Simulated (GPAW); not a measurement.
# W2C: optical spectrum from first principles, part 2 of 2

Aim: the dielectric function of W2C, and the optical constants that follow from it.

GPAW 26.7.0; DFT, PBE, plane-wave PAW (GPAW data sets), scalar-relativistic, RPA, optical limit.

So far. Step 2 (Ground state): There are states at the Fermi level within the smearing, so the occupations stay smeared and the carriers get a Drude term.

### Step 4. Dielectric function, RPA

Transitions between filled and empty bands, summed over the zone, give the optical response, so mesh, band count and broadening shape it.

The induced potential is part of this response.

This step: DFT, PBE, plane-wave PAW (GPAW data sets), scalar-relativistic, RPA, optical limit (GPAW 26.7.0).

df.py reads:

```python
from gpaw.response.df import DielectricFunction

df = DielectricFunction('full.gpw', frequencies={'type': 'nonlinear', 'domega0': 0.03, 'omega2': 8},
                        ecut=50,
                        eta=0.15,
                        nbands=36,
                        rate=0.05,
                        txt='df.txt')
for direction in ['x', 'z']:
    df.get_dielectric_function(xc='RPA', direction=direction, filename=f'df_{direction}.csv')
```

Started as:

```bash
OMP_NUM_THREADS=1 python df.py
```

Numbers of over 12 decimals in the logs are rounded to 6 here.

The log of the run:

```text
Using integrator: PointIntegrator
NonLinearFrequencyDescriptor(from 0.000 to 104.051 eV, 544 points)
Nonperiodic BCs:  [False False False]
Using integrator: PointIntegrator
NonLinearFrequencyDescriptor(from 0.000 to 104.051 eV, 544 points)
Nonperiodic BCs:  [False False False]
Using integrator: PointIntegrator

Calculating chi0 body with:
    Ground state adapter containing:
    Number of spins: 1
    Number of kpoints: 2916
    Number of irreducible kpoints: 293
    Number of completely occupied states: 15
    Number of partially occupied states: 20

    Linear response parametrization:
    q_c: [0.0, 0.0, 0.0]
    Number of frequency points: 544
    Planewave cutoff: 50.0
    Number of bands: 36
    Number of planewaves: 35
    Broadening (eta): 0.15

Integrating chi0 body.

Symmetries of q_c:
    Direct symmetries (Uq -> q): 12
    Indirect symmetries (TUq -> q): 0
In total 12 allowed symmetries.

293 groups of equivalent kpoints. 89.951989% reduction.

Integral kind: spectral function

Calculating chi0 optical extensions with:
    Ground state adapter containing:
    Number of spins: 1
    Number of kpoints: 2916
    Number of irreducible kpoints: 293
    Number of completely occupied states: 15
    Number of partially occupied states: 20

    Linear response parametrization:
    Number of frequency points: 544
    Planewave cutoff: 50.0
    Number of bands: 36
    Number of planewaves: 35
    Broadening (eta): 0.15
Integrating chi0 head and wings.

Symmetries of q_c:
    Direct symmetries (Uq -> q): 12
    Indirect symmetries (TUq -> q): 0
In total 12 allowed symmetries.

293 groups of equivalent kpoints. 89.951989% reduction.

Integral kind: spectral function wings

Calculating drude chi0 with:
    Number of frequency points:544
    Plasma frequency decay rate: 0.05 eV

    Ground state adapter containing:
    Number of spins: 1
    Number of kpoints: 2916
    Number of irreducible kpoints: 293
    Number of completely occupied states: 15
    Number of partially occupied states: 20

Symmetries of q_c:
    Direct symmetries (Uq -> q): 12
    Indirect symmetries (TUq -> q): 0
In total 12 allowed symmetries.

293 groups of equivalent kpoints. 89.951989% reduction.

Integral kind: intraband
Plasma frequency:
[[5.78+0.j 0.  -0.j 0.  +0.j]
 [0.  -0.j 5.78+0.j 0.  +0.j]
 [0.  +0.j 0.  -0.j 6.86+0.j]]
```

The job ended after 43 s (1 thread of Arm Neoverse V1, shared host; peak memory 0.28 GiB).

Some rows of df_x.csv (energy; Re and Im without local fields; Re and Im with them):

```text
0.000000, 13459.213097, 0.000000, 13458.803980, 0.000000
0.460735, -99.209327, 66.229182, -99.603917, 65.960168
0.943989, -25.142442, 43.969918, -25.063115, 43.696186
1.451455, -3.693259, 25.626828, -3.619002, 25.430117
1.984998, -5.079163, 17.077209, -5.056466, 17.136206
2.546682, 0.753386, 12.007657, 0.691858, 12.001601
3.138794, 3.815890, 12.687076, 3.690653, 12.604866
3.763875, 3.764914, 14.601546, 3.756509, 14.518856
4.424758, 0.358627, 14.752587, 0.383721, 14.390825
5.124608, -2.850077, 12.422207, -2.234768, 12.708297
5.866977, -2.334991, 8.620547, -2.352244, 8.933200
6.655862, -2.128666, 6.528539, -2.335435, 6.702032
7.495775, -0.458827, 6.150829, -0.605056, 6.206264
8.391833, -0.649801, 5.909519, -0.725006, 5.938990
9.349861, -1.120548, 5.670574, -1.202810, 5.694406
10.376517, -2.374826, 4.642087, -2.480468, 4.802645
11.479449, -1.570447, 3.326697, -1.860868, 3.449473
12.667487, -1.059347, 3.308484, -1.382061, 3.181569
13.950874, -1.386371, 2.689584, -1.572823, 2.515255
```

The Im ε has structure finer than the step of the table below, so its rows give means over 0.5 eV, whole bins alone (the curve runs from 0.305 to 14.0 eV). Peaks (eV: height): E ∥ z 2.21: 17.3, 6.33: 12.4.

Sum at mesh points, not converged in k. Im ε against photon energy; means over each step:

```
photon energy (eV)  E ∥ x  E ∥ z
               1.0   40.0   29.6
               1.5   25.5   18.3
               2.0   17.6   15.2
               2.5   12.6   13.6
               3.0   12.6   11.9
               3.5   13.8   11.9
               4.0   15.1   9.94
               4.5   14.2   9.37
               5.0   13.0   9.39
               5.5   10.2   10.1
               6.0   8.63   11.2
               6.5   7.37   11.4
               7.0   5.92   7.80
               7.5   6.16   6.73
               8.0   6.07   5.76
               8.5   5.98   6.15
               9.0   5.94   5.78
               9.5   5.77   6.11
              10.0   5.69   5.20
              10.5   4.56   4.18
              11.0   3.71   3.40
              11.5   3.39   2.90
              12.0   3.11   2.80
              12.5   3.18   3.14
              13.0   3.17   3.26
              13.5   2.83   2.99
```

Values under 1 per cm are given as 1; sum at mesh points, not converged in k. Absorption coefficient against photon energy:

```
photon energy (eV)  E ∥ x (1/cm)  E ∥ z (1/cm)
             0.492         4.8e5         6.1e5
             1.010         6.0e5         6.2e5
             1.486         5.8e5         6.0e5
             1.985         6.8e5         5.5e5
             2.508         6.2e5         7.0e5
             3.018         6.8e5         7.1e5
             3.510         7.9e5         8.4e5
             3.980         1.0e6         8.7e5
             4.516         1.2e6         9.0e5
             4.981         1.4e6         9.6e5
             5.515         1.4e6         1.1e6
             6.021         1.4e6         1.3e6
             6.494         1.5e6         1.7e6
             6.985         1.4e6         1.7e6
             7.496         1.4e6         1.6e6
             8.026         1.5e6         1.5e6
             8.516         1.6e6         1.6e6
             9.023         1.7e6         1.7e6
             9.483         1.8e6         1.9e6
            10.026         2.1e6         2.1e6
            10.519         2.1e6         2.0e6
            11.029         2.0e6         2.0e6
            11.479         2.0e6         1.9e6
            12.023         1.9e6         1.7e6
            12.504         2.0e6         1.8e6
            13.000         2.1e6         2.0e6
            13.512         2.2e6         2.1e6
```

Sum at mesh points, not converged in k. The Im ε, E ∥ x by photon energy; read off at these points:

```
photon energy (eV)  without local fields  with local fields
               0.5                  61.9               61.6
               1.0                  39.5               39.3
               1.5                  26.5               26.3
               2.0                  16.8               16.9
               2.5                  12.3               12.3
               3.0                  12.9               12.9
               3.5                  14.1               13.9
               4.0                  15.4               15.2
               4.5                  14.6               14.2
               5.0                  13.1               13.2
               5.5                  9.59               10.0
               6.0                  8.24               8.52
               6.5                  7.07               7.34
               7.0                  5.73               5.85
               7.5                  6.15               6.21
               8.0                  6.00               6.02
               8.5                  5.91               5.95
               9.0                  5.84               5.91
               9.5                  5.77               5.79
              10.0                  5.62               5.80
              10.5                  4.37               4.54
              11.0                  3.51               3.69
              11.5                  3.30               3.42
              12.0                  3.04               3.06
              12.5                  3.28               3.19
              13.0                  3.42               3.21
              13.5                  3.03               2.84
```

The loss function −Im 1/ε at q → 0 has structure finer than the step of the table below, so its rows give means over 0.5 eV, whole bins alone (the curve runs from 0.305 to 14.0 eV). Peaks (eV: height): E ∥ z 12.10: 0.322.

Sum at mesh points, not converged in k. Loss function −Im 1/ε at q → 0 against energy loss; means over each step:

```
energy loss (eV)   E ∥ x   E ∥ z
             1.0  0.0203  0.0160
             1.5  0.0371  0.0412
             2.0  0.0542  0.0641
             2.5  0.0784  0.0738
             3.0  0.0731  0.0831
             3.5  0.0654  0.0828
             4.0  0.0639  0.0999
             4.5  0.0707   0.102
             5.0  0.0759  0.0998
             5.5  0.0921  0.0930
             6.0   0.109  0.0873
             6.5   0.123  0.0843
             7.0   0.159   0.114
             7.5   0.161   0.137
             8.0   0.162   0.164
             8.5   0.165   0.158
             9.0   0.164   0.167
             9.5   0.166   0.152
            10.0   0.156   0.156
            10.5   0.170   0.179
            11.0   0.203   0.207
            11.5   0.230   0.261
            12.0   0.262   0.314
            12.5   0.267   0.297
            13.0   0.260   0.273
            13.5   0.258   0.284
```

The reflectivity at normal incidence has structure finer than the step of the table below, so its rows give means over 0.5 eV, whole bins alone (the curve runs from 0.305 to 14.0 eV). Peaks (eV: height): E ∥ x 5.22: 50.5, 10.66: 45.3, 13.60: 42.2; E ∥ z 2.36: 53.5, 6.76: 50.7, 8.77: 39.8, 10.95: 46.3.

Sum at mesh points, not converged in k. The reflectivity at normal incidence by photon energy; means over each step:

```
photon energy (eV)  E ∥ x (%)  E ∥ z (%)
               1.0       74.0       80.8
               1.5       62.0       65.8
               2.0       57.1       51.8
               2.5       45.6       49.6
               3.0       41.8       43.0
               3.5       43.0       43.3
               4.0       46.2       40.3
               4.5       47.9       37.4
               5.0       49.1       37.0
               5.5       48.9       38.2
               6.0       46.1       41.7
               6.5       45.7       48.3
               7.0       39.9       47.6
               7.5       36.4       43.1
               8.0       37.0       39.2
               8.5       36.6       38.2
               9.0       37.7       38.1
               9.5       38.6       41.2
              10.0       42.5       45.2
              10.5       45.2       45.4
              11.0       43.7       45.1
              11.5       41.2       40.5
              12.0       38.3       33.7
              12.5       36.9       31.8
              13.0       38.2       34.9
              13.5       41.5       36.1
```

From ε follow the optical constants at some laser and lamp lines:

```
wavelength (nm)   n x    k x  R (%) x   1/α x   n z    k z  R (%) z  1/α z
           1064  2.92  4.941     70.6   17 nm  2.26  5.197     76.0  16 nm
            800  3.42  3.932     60.9   16 nm  2.35  3.845     63.8  17 nm
            633  2.55  3.456     58.4   15 nm  2.54  2.759     49.6  18 nm
            450  2.79  2.144     41.1   17 nm  2.48  2.324     43.4  15 nm
            405  2.91  2.207     42.3   15 nm  2.59  2.319     43.3  14 nm
            365  3.09  2.134     41.9   14 nm  2.67  2.302     43.1  13 nm
            308  3.03  2.525     46.4  9.7 nm  2.31  2.122     40.2  12 nm
```

A polished face would reflect 51 % of daylight and look faintly yellow (CIE x = 0.328, y = 0.350 under D65).

### Step 5. Outcome

**Reading.** At this level (PBE, RPA) W2C is a metal. The mesh is too coarse to trust the carriers' weight, the reflectivity or the colour to better than tens of per cent. A polished face would reflect 51 % of daylight and look faintly yellow (CIE x = 0.328, y = 0.350 under D65). The carriers' damping of 0.05 eV is typed, not computed; it shapes the response at the lowest energies. Spin-orbit coupling is left out although heavy atoms are present. In this version of GPAW the matrix elements of the optical limit are incomplete, which can lower ε − 1 by up to a tenth where first-row anions or d states rule, and shift it by more in d metals. GPAW's carrier term has the form −ωp²/(ω + i·rate)², which damps like twice the rate and fails at low energy, so the curves leave the lowest energies out. The sum runs over mesh points 0.15 Å⁻¹ apart with no interpolation, so peaks are partly noise of the mesh, and the Drude plasma energy, a sum over the Fermi surface, isn't converged.

[Machine, clock and banner lines and Python warnings are left out of the logs.]

[Logs are printed without paths, hosts, clocks, repeated set-up lines and the standing remarks that a program may print on its own settings, such as how far it seeks lower states.]

[Hosts, paths, dates, database ids (printed as entryN), source tags and the programs' standing remarks are cut or masked in the printed files.]
